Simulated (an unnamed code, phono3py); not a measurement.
# NaCl (Fm-3m): lattice thermal conductivity, part 2 of 4

Wanted: κ(T), lifetimes and mean free paths for NaCl.

What experiment has found for this phase:
- thermal conductivity 7.1 W/m/K near room temperature (given in “Combining the AFLOW GIBBS and Elastic Libraries to efficiently and robustly screen thermo-mechanical properties of solids”, 2017, arXiv:1611.05714)
- thermal conductivity 7.1 W/m/K near room temperature (given in “Predicting the lattice thermal conductivity of solids by solving the Boltzmann transport equation: AFLOW - AAPL an automated, accurate and efficient framework”, 2017, arXiv:1611.05481)

unnamed code; DFT PBEsol, scalar-relativistic, plane waves, PAW.

So far. Step 2 (Probe on a coarse mesh): The start is under -0.24 GPa at this level and looks like an insulator or semiconductor on this mesh. Step 4 (Relaxing to small residual forces and stress): The residual pressure is 0.0021 GPa, small enough for phonons. The relaxed cell has a = 5.602 Å (conventional setting).

The database entry behind the starting cell differs from later determinations by our own check (an axis about 0.4 % short against later determinations), so it need not match the best structure at ambient conditions.

## Step 6: A cheap rung, third order supercell 2×2×2, atoms in the supercell 16

A small supercell and a short cutoff cost little, and show how far such settings carry.

Input file input.yaml:

```yaml
crystal:
  lattice:
    - [0.0, 2.8009524236, 2.8009524236]
    - [2.8009524236, 0.0, 2.8009524236]
    - [2.8009524236, 2.8009524236, 0.0]
  atoms:
    - { symbol: Na, position: [0.0, 0.0, 0.0] }
    - { symbol: Cl, position: [0.5, 0.5, 0.5] }
kpoints:
  mp_grid: { grid: [6, 6, 6] }
hamiltonian:
  xc: pbesol
scf:
  occupations: { method: fixed }
output:
  eigenvalues: true
phonons:
  method: fd
  dielectric: true
  supercell: [2, 2, 2]
  temperatures: { t_max: 1000, t_step: 50 }
  qpath:
    path:
      - [[0.0, 0.0, 0.0], [0.5, 0.0, 0.5], [0.625, 0.25, 0.625]]
      - [[0.375, 0.375, 0.75], [0.0, 0.0, 0.0], [0.5, 0.5, 0.5], [0.5, 0.25, 0.75], [0.5, 0.0, 0.5]]
    npoints: 10
  third_order: { supercell: [2, 2, 2], pair_cutoff: 2.951 }
  lattice_thermal_conductivity:
    qmesh: [11, 11, 11]
    temperatures: [100.0, 150.0, 200.0, 300.0, 400.0, 500.0, 600.0, 800.0]
    isotope_mass_variance:
      - { species: Cl, variance: 0.0005827 }
      - { species: Na, variance: 0.0 }
```

On the command line:

```sh
$ dft run input.yaml --threads 8 --pin off --max-ram 16384MiB --backend cpu --events-out ev --progress --plain --runs-dir out
```

Numbers of over 12 decimals in the logs are rounded to 6 here.

The program printed:

```text
Warning: phonons.dielectric: true without phonons.rigid_motions: the static dielectric tensor ε⁰ will be withheld (ε∞, Z* and the rows of modes are given); for a crystal or a slab, whose only rigid motions are the translations, set phonons.rigid_motions: translations
[...]
Crystal: 16 atoms, lattice volume = 351.591 Å³
Basis set: ecut = 420 eV, 6855 PW (Γ), exchange–correlation on 108×108×108 points (8 copies of the dense FFT grid, shifted against one another)
Bands: 80, of which v1, the nominal top of the filled ones, is band 64 counted from 1 (63 counted from 0)
Symmetry: 384 space group operations
k-points: 4 of 27
[...]
SCF iter   1: F=—  HF=-20322.293056 eV  |F-HF|=—  |Δ(HF+E_count)|=         —  Δρ=8.99e-9  dr2=3.41e-13  ethr=1.00e-12  ⟨swp⟩=3.0  Hψ=791  notcnv=0
[...]
SCF iter   2: F=-20322.293056 eV  HF=-20322.293056 eV  |F-HF|=0.00e0  |Δ(HF+E_count)|=    0.00e0  Δρ=2.66e-9  dr2=2.39e-14  ethr=1.00e-12  ⟨swp⟩=3.0  Hψ=576  notcnv=0
SCF 1 converged in 2 iterations: F = -20322.293056 eV  dr2 = 2.39e-14
[...]
Crystal: 2 atoms, lattice volume = 43.949 Å³
Basis set: ecut = 420 eV, 869 PW (Γ), exchange–correlation on 54×54×54 points (8 copies of the dense FFT grid, shifted against one another)
Bands: 12, of which v1, the nominal top of the filled ones, is band 8 counted from 1 (7 counted from 0)
Symmetry: 48 space group operations
k-points: 30 of 216 (irreducible under 8 space group operations, time reversal used)
[...]
SCF iter   6: F=-2540.286632 eV  HF=-2540.286632 eV  |F-HF|=6.50e-11  |Δ(HF+E_count)|=  5.59e-11  Δρ=3.79e-7  dr2=8.25e-11  ethr=1.00e-12  ⟨swp⟩=3.0  Hψ=1373  notcnv=0
SCF 2 converged in 6 iterations: F = -2540.286632 eV  dr2 = 8.25e-11
[...]
NSCF: frozen V_eff on 2 k-points
DFPT response loops at Γ: preconditioner auto → none (the input reference at scf.mixing.eps_inf says where Resta's filter doesn't serve); β = 0.50; Broyden in place of MSR1
Symmetry: 8 space group operations
k-points: 6 of 27 (time reversal used)
[...]
SCF iter   1: F=—  HF=-20322.292824 eV  |F-HF|=—  |Δ(HF+E_count)|=         —  Δρ=1.00e-4  dr2=2.55e-5  ethr=5.62e-9  ⟨swp⟩=3.0  Hψ=1708  notcnv=0  defer=28
eigensolver tolerance schedule calibrated: the retry pair's looser diagonalisation under-reported the residual by θ = 0.72 (0.12/decade); ethr = c·dr2/N_el runs at the constant in force after the calibration composes with the one it found (an armed cap, an earlier calibration), c = 6.4e-2
SCF iter   2: F=—  HF=-20322.293052 eV  |F-HF|=—  |Δ(HF+E_count)|=   2.29e-4  Δρ=4.94e-5  dr2=5.78e-6  ethr=5.62e-9  ⟨swp⟩=2.0  Hψ=757  notcnv=0  defer=28
[...]
SCF iter   7: F=-20322.293050 eV  HF=-20322.293050 eV  |F-HF|=3.64e-12  |Δ(HF+E_count)|=  1.46e-11  Δρ=1.66e-8  dr2=7.82e-13  ethr=1.00e-12  ⟨swp⟩=5.0  Hψ=1780  notcnv=0
SCF 3 converged in 7 iterations: F = -20322.293050 eV  dr2 = 7.82e-13
[...]
SCF iter   6: F=-20322.293049 eV  HF=-20322.293049 eV  |F-HF|=0.00e0  |Δ(HF+E_count)|=  1.02e-10  Δρ=2.73e-8  dr2=2.75e-12  ethr=1.00e-12  ⟨swp⟩=5.0  Hψ=1830  notcnv=0
SCF 4 converged in 6 iterations: F = -20322.293049 eV  dr2 = 2.75e-12
[...]
SCF iter   3: F=-20322.293056 eV  HF=-20322.293056 eV  |F-HF|=2.04e-10  |Δ(HF+E_count)|=  1.31e-10  Δρ=6.44e-7  dr2=7.34e-10  ethr=1.00e-12  ⟨swp⟩=3.0  Hψ=848  notcnv=0
SCF 5 converged in 3 iterations: F = -20322.293056 eV  dr2 = 7.34e-10
[...]
SCF iter   6: F=-20322.292127 eV  HF=-20322.292127 eV  |F-HF|=1.18e-9  |Δ(HF+E_count)|=   4.47e-9  Δρ=5.04e-7  dr2=7.29e-10  ethr=1.00e-12  ⟨swp⟩=4.0  Hψ=1636  notcnv=0
SCF 6 converged in 6 iterations: F = -20322.292127 eV  dr2 = 7.29e-10
[...]
SCF iter   7: F=-20322.289323 eV  HF=-20322.289323 eV  |F-HF|=4.37e-11  |Δ(HF+E_count)|=   5.84e-9  Δρ=3.09e-7  dr2=2.64e-10  ethr=1.00e-12  ⟨swp⟩=4.0  Hψ=1610  notcnv=0
SCF 7 converged in 7 iterations: F = -20322.289323 eV  dr2 = 2.64e-10
Symmetry: 4 space group operations
k-points: 8 of 27 (time reversal used)
[...]
SCF 8 converged in 7 iterations: F = -20322.291199 eV  dr2 = 1.22e-10
Symmetry: 2 space group operations
k-points: 10 of 27 (time reversal used)
[...]
SCF 9 converged in 7 iterations: F = -20322.291119 eV  dr2 = 1.31e-10
[...]
SCF 10 converged in 7 iterations: F = -20322.290988 eV  dr2 = 1.61e-10
[...]
Symmetry: 1 space group operations
k-points: 14 of 27 (time reversal used)
[...]
SCF 11 converged in 7 iterations: F = -20322.291052 eV  dr2 = 1.63e-10
[...]
SCF 12 converged in 7 iterations: F = -20322.291057 eV  dr2 = 1.52e-10
[...]
SCF 13 converged in 7 iterations: F = -20322.291591 eV  dr2 = 1.78e-10
[...]
SCF 14 converged in 7 iterations: F = -20322.291052 eV  dr2 = 1.54e-10
[...]
SCF 15 converged in 7 iterations: F = -20322.290629 eV  dr2 = 1.03e-10
[...]
SCF 16 converged in 7 iterations: F = -20322.291589 eV  dr2 = 1.91e-10
[...]
SCF 17 converged in 7 iterations: F = -20322.291056 eV  dr2 = 1.59e-10
[...]
SCF 18 converged in 7 iterations: F = -20322.290392 eV  dr2 = 9.16e-11
[...]
SCF 19 converged in 6 iterations: F = -20322.291983 eV  dr2 = 2.23e-10
[...]
SCF 20 converged in 7 iterations: F = -20322.288748 eV  dr2 = 6.34e-11
[...]
SCF 21 converged in 6 iterations: F = -20322.290911 eV  dr2 = 4.97e-10
[...]
SCF iter   7: F=-20322.291119 eV  HF=-20322.291119 eV  |F-HF|=2.18e-11  |Δ(HF+E_count)|=   1.94e-9  Δρ=1.84e-7  dr2=1.32e-10  ethr=1.00e-12  ⟨swp⟩=4.0  Hψ=2349  notcnv=0
SCF 22 converged in 7 iterations: F = -20322.291119 eV  dr2 = 1.32e-10
[...]
SCF iter   7: F=-20322.290988 eV  HF=-20322.290988 eV  |F-HF|=7.28e-12  |Δ(HF+E_count)|=   2.24e-9  Δρ=1.92e-7  dr2=1.61e-10  ethr=1.00e-12  ⟨swp⟩=4.0  Hψ=2351  notcnv=0
SCF 23 converged in 7 iterations: F = -20322.290988 eV  dr2 = 1.61e-10
[...]
SCF iter   7: F=-20322.291056 eV  HF=-20322.291056 eV  |F-HF|=0.00e0  |Δ(HF+E_count)|=   2.09e-9  Δρ=1.94e-7  dr2=1.58e-10  ethr=1.00e-12  ⟨swp⟩=4.0  Hψ=3304  notcnv=0
SCF 24 converged in 7 iterations: F = -20322.291056 eV  dr2 = 1.58e-10
[...]
SCF iter   7: F=-20322.291053 eV  HF=-20322.291053 eV  |F-HF|=7.28e-12  |Δ(HF+E_count)|=   2.06e-9  Δρ=1.91e-7  dr2=1.53e-10  ethr=1.00e-12  ⟨swp⟩=4.0  Hψ=3304  notcnv=0
SCF 25 converged in 7 iterations: F = -20322.291053 eV  dr2 = 1.53e-10
[...]
SCF iter   7: F=-20322.291591 eV  HF=-20322.291591 eV  |F-HF|=3.64e-11  |Δ(HF+E_count)|=   1.87e-9  Δρ=2.02e-7  dr2=1.80e-10  ethr=1.00e-12  ⟨swp⟩=4.0  Hψ=1414  notcnv=0
SCF 26 converged in 7 iterations: F = -20322.291591 eV  dr2 = 1.80e-10
[...]
SCF iter   7: F=-20322.291057 eV  HF=-20322.291057 eV  |F-HF|=2.55e-11  |Δ(HF+E_count)|=   2.00e-9  Δρ=1.85e-7  dr2=1.49e-10  ethr=1.00e-12  ⟨swp⟩=4.0  Hψ=2358  notcnv=0
SCF 27 converged in 7 iterations: F = -20322.291057 eV  dr2 = 1.49e-10
[...]
SCF iter   7: F=-20322.290392 eV  HF=-20322.290392 eV  |F-HF|=4.73e-11  |Δ(HF+E_count)|=   1.96e-9  Δρ=1.49e-7  dr2=9.26e-11  ethr=1.00e-12  ⟨swp⟩=4.0  Hψ=1400  notcnv=0
SCF 28 converged in 7 iterations: F = -20322.290392 eV  dr2 = 9.26e-11
[...]
SCF iter   7: F=-20322.291589 eV  HF=-20322.291589 eV  |F-HF|=1.46e-11  |Δ(HF+E_count)|=   1.95e-9  Δρ=2.10e-7  dr2=1.91e-10  ethr=1.00e-12  ⟨swp⟩=4.0  Hψ=1445  notcnv=0
SCF 29 converged in 7 iterations: F = -20322.291589 eV  dr2 = 1.91e-10
[...]
SCF iter   7: F=-20322.291051 eV  HF=-20322.291051 eV  |F-HF|=3.64e-12  |Δ(HF+E_count)|=   2.09e-9  Δρ=1.92e-7  dr2=1.61e-10  ethr=1.00e-12  ⟨swp⟩=4.0  Hψ=2358  notcnv=0
SCF 30 converged in 7 iterations: F = -20322.291051 eV  dr2 = 1.61e-10
[...]
SCF iter   7: F=-20322.290629 eV  HF=-20322.290629 eV  |F-HF|=3.64e-11  |Δ(HF+E_count)|=   2.22e-9  Δρ=1.59e-7  dr2=1.03e-10  ethr=1.00e-12  ⟨swp⟩=4.0  Hψ=1403  notcnv=0
SCF 31 converged in 7 iterations: F = -20322.290629 eV  dr2 = 1.03e-10
SCF converged after 2 iterations
Free energy (F): -20322.293056 eV
[...]
Internal energy: -20322.293056 eV  (E = F + TS)
E sigma→0 (E₀):  -20322.293056 eV
Fermi energy:    1.203732 eV
[...]
--- Band table (eV) ---
  k-point 0: bands = [... 60 lower, 0.9233, 1.2037, 1.2037, 1.2037, 6.2145, 8.2992, 8.2992, 8.2992, ... 12 higher]
  k-point 1: bands = [... 60 lower, 0.9901, 0.9901, 1.1301, 1.1301, 7.0492, 8.1283, 8.9361, 8.9361, ... 12 higher]
  k-point 2: bands = [... 60 lower, 0.9217, 0.9217, 1.0300, 1.0300, 7.3290, 8.7883, 8.9595, 8.9595, ... 12 higher]
  k-point 3: bands = [... 60 lower, 0.8394, 0.8818, 0.8818, 1.0728, 8.0713, 8.4541, 8.4541, 9.5251, ... 12 higher]
--- Phonons: 2 displaced members + reference (amplitude 0.0025 Å, Σ member SCF iterations 13) ---
  symmetry images taken by strict's conditions (phonons.symmetry_images: auto; settled by no image being taken that strict refuses)
  ASR residual: 2.714e-4 → 0.000e0 eV/Å²; symmetrization residual: 1.026e-4 eV/Å²
  largest component of a force at the reference: 9.2e-29 eV/Å
  ASR residual per site (eV/Å²): 4.40e-5 2.71e-4
  Γ frequencies (cm⁻¹): 0.00 0.00 0.00 166.38 166.38 166.38
  Unit cell's response to a homogeneous field, on a k mesh of 6×6×6: 1 representative field direction (Σ response iterations 7)
  ε∞ (high-frequency dielectric tensor):
        2.565012    -0.000000    -0.000000
        0.000000     2.565012    -0.000000
        0.000000     0.000000     2.565012
  ε⁰ (static dielectric tensor): not given — the deck does not say what the cell's rigid motions are, and on a molecule in a box or a wire the rigid rotations would enter the sum over the modes at Γ. For a crystal or a slab, whose only rigid motions are the translations, set phonons.rigid_motions: translations.
  Born effective charges Z* (e; rows j = field, columns β = displacement):
    site 0:
         1.09180    0.00000   -0.00000
        -0.00000    1.09180   -0.00000
        -0.00000   -0.00000    1.09180
    site 1:
        -1.09180   -0.00000    0.00000
         0.00000   -1.09180    0.00000
         0.00000    0.00000   -1.09180
  Z* charge neutrality: 2.008e-5 e pre-enforcement
  k-mesh period / interband length: 23.8 Å / 1.26 Å = 18.80 at k = (0.0000, 0.0000, 0.0000), direct gap 5.011 eV — 14 or more, which is no proof of convergence
  optical modes at Γ without the LO–TO term, one row a degenerate level:
      ω (cm⁻¹)  modes    IR ((D/Å)²/amu)
        166.38      3             5.9160
  optical modes at Γ + LO–TO along q̂ = [1.0000, 0.0000, 0.0000]:
      ω (cm⁻¹)  modes    IR ((D/Å)²/amu)
        166.38      2             3.9440
        254.94      1             1.9720
  optical modes at Γ + LO–TO along q̂ = [0.0000, 1.0000, 0.0000]:
      ω (cm⁻¹)  modes    IR ((D/Å)²/amu)
        166.38      2             3.9440
        254.94      1             1.9720
  optical modes at Γ + LO–TO along q̂ = [0.0000, 0.0000, 1.0000]:
      ω (cm⁻¹)  modes    IR ((D/Å)²/amu)
        166.38      2             3.9440
        254.94      1             1.9720
  density of states and harmonic sums: on the 20×20×20 q-mesh, interpolated from the force constants of a 2×2×2 supercell (with the dipole–dipole term)
  largest difference from the sums on the solved wave vectors: F 7.25e-2 eV, S 1.05e-4 and C_V 3.22e-5 eV/K
  zero-point energy: 0.052922 eV/cell   skipped modes (ω ≤ 0): 3   left out of the sums: 6.25e-5 of the cell's modes: C_V's classical limit lies that fraction below 3 k_B per atom; for a crystal, a wire or a layer, F and S can be off by more, and a phonons.interpolated_qmesh denser along its periods is the remedy for the sampling
--- Third-order force constants: 26 member SCFs in a 2×2×2 supercell (pair cutoff 2.951 Å, amplitude 0.03 Å, SCF threshold 1.00e-9 eV, Σ member SCF iterations 179) ---
[...]
38 force-constant blocks with the first atom in the home cell, fitted with 6 parameters over 4 symmetry orbits; no atom triplet left out
  sum-rule residual: 1.277e-1 → 8.882e-16 eV/Å³; symmetrization residual: 2.609e-3 eV/Å³; largest sum-rule correction relative to its orbit: 3.542e-2, on the orbit of the block of home site 0 with site 1 of cell (-1, -1, 0) and site 0 of cell (0, 0, 0), whose norm before the correction was 4.383e0 eV/Å³
--- Lattice thermal conductivity: 11×11×11 mesh (56 irreducible points), tetrahedron method ---
  three-phonon and isotope scattering only; four-phonon, boundary and, in a metal, phonon-electron scattering are left out
  each conductivity is what the modes' populations carry and what the coherences between them add
  conductivity (a third of the tensor's trace), W/(m K), in the relaxation-time approximation and from the full solution:
       T (K)   relaxation time   full solution  iterations             ending  least Ritz value
      100.00           34.6286         35.9533           9          converged          5.448e-1
      150.00           23.3664         24.2973           9          converged          5.271e-1
      200.00           17.8586         18.5872           9          converged          5.176e-1
      300.00           12.2616         12.7746           9          converged          5.076e-1
      400.00            9.3899          9.7871           9          converged          5.024e-1
      500.00            7.6344          7.9587           9          converged          4.992e-1
      600.00            6.4487          6.7228           9          converged          4.970e-1
      800.00            4.9480          5.1573           9          converged          4.942e-1
```

Elapsed: 79 s, on 8 threads of AMD EPYC 7R43, shared host; peak memory 1.4 GiB.

This step gave:

```
Γ frequencies                              : 0, 0, 0, 166.4, 166.4, 166.4 cm⁻¹ (negative: imaginary)
lowest frequency on the path               : 0 cm⁻¹
zero-point energy                          : 0.05292 eV/cell
point group                                : m-3m
highest frequency                          : 254.9 cm⁻¹
Debye temperature from the second moment   : 276 K
κ at 300 K (relaxation time)               : 12.26 W/m/K
κ at 300 K (full solution)                 : 12.77 W/m/K
dipole term                                : run
mean free path at half of κ                : 26.1 nm
share of κ above the three lowest branches : 0.097
third-order blocks                         : 38
periodic aliases dropped                   : 0
largest relative sum-rule correction       : 0.03542
displaced cells, third order               : 26
```

W/m/K. Kappa, by row:

| T (K) | RTA xx | RTA yy | RTA zz | full xx | full yy | full zz | coherence part xx | coherence part yy | coherence part zz | ending | iterations | least Ritz value |
| --- | --- | --- | --- | --- | --- | --- | --- | --- | --- | --- | --- | --- |
| 100 | 34.63 | 34.63 | 34.63 | 35.95 | 35.95 | 35.95 | 0.02178 | 0.02178 | 0.02178 | converged | 9 | 0.545 |
| 150 | 23.37 | 23.37 | 23.37 | 24.3 | 24.3 | 24.3 | 0.03843 | 0.03843 | 0.03843 | converged | 9 | 0.527 |
| 200 | 17.86 | 17.86 | 17.86 | 18.59 | 18.59 | 18.59 | 0.05302 | 0.05302 | 0.05302 | converged | 9 | 0.518 |
| 300 | 12.26 | 12.26 | 12.26 | 12.77 | 12.77 | 12.77 | 0.07793 | 0.07793 | 0.07793 | converged | 9 | 0.508 |
| 400 | 9.39 | 9.39 | 9.39 | 9.787 | 9.787 | 9.787 | 0.09892 | 0.09892 | 0.09892 | converged | 9 | 0.502 |
| 500 | 7.634 | 7.634 | 7.634 | 7.959 | 7.959 | 7.959 | 0.117 | 0.117 | 0.117 | converged | 9 | 0.499 |
| 600 | 6.449 | 6.449 | 6.449 | 6.723 | 6.723 | 6.723 | 0.1328 | 0.1328 | 0.1328 | converged | 9 | 0.497 |
| 800 | 4.948 | 4.948 | 4.948 | 5.157 | 5.157 | 5.157 | 0.1586 | 0.1586 | 0.1586 | converged | 9 | 0.494 |

This rung gives 12.3 W/(m K) at 300 K by relaxation time, but with 16 atoms, 1 neighbour distance inside the cutoff and a 11×11×11 mesh it is a test, not the conductivity of the crystal.

[end of part 2 of 4]

[Logs are printed without paths, hosts, clocks, repeated set-up lines and the standing remarks that a program may print on its own settings, such as how far it seeks lower states.]

[Hosts, paths, dates, database ids (printed as entryN), source tags and the programs' standing remarks are cut or masked in the printed files.]

[A step with changed settings may run another functional than the one named; its input shows which.]
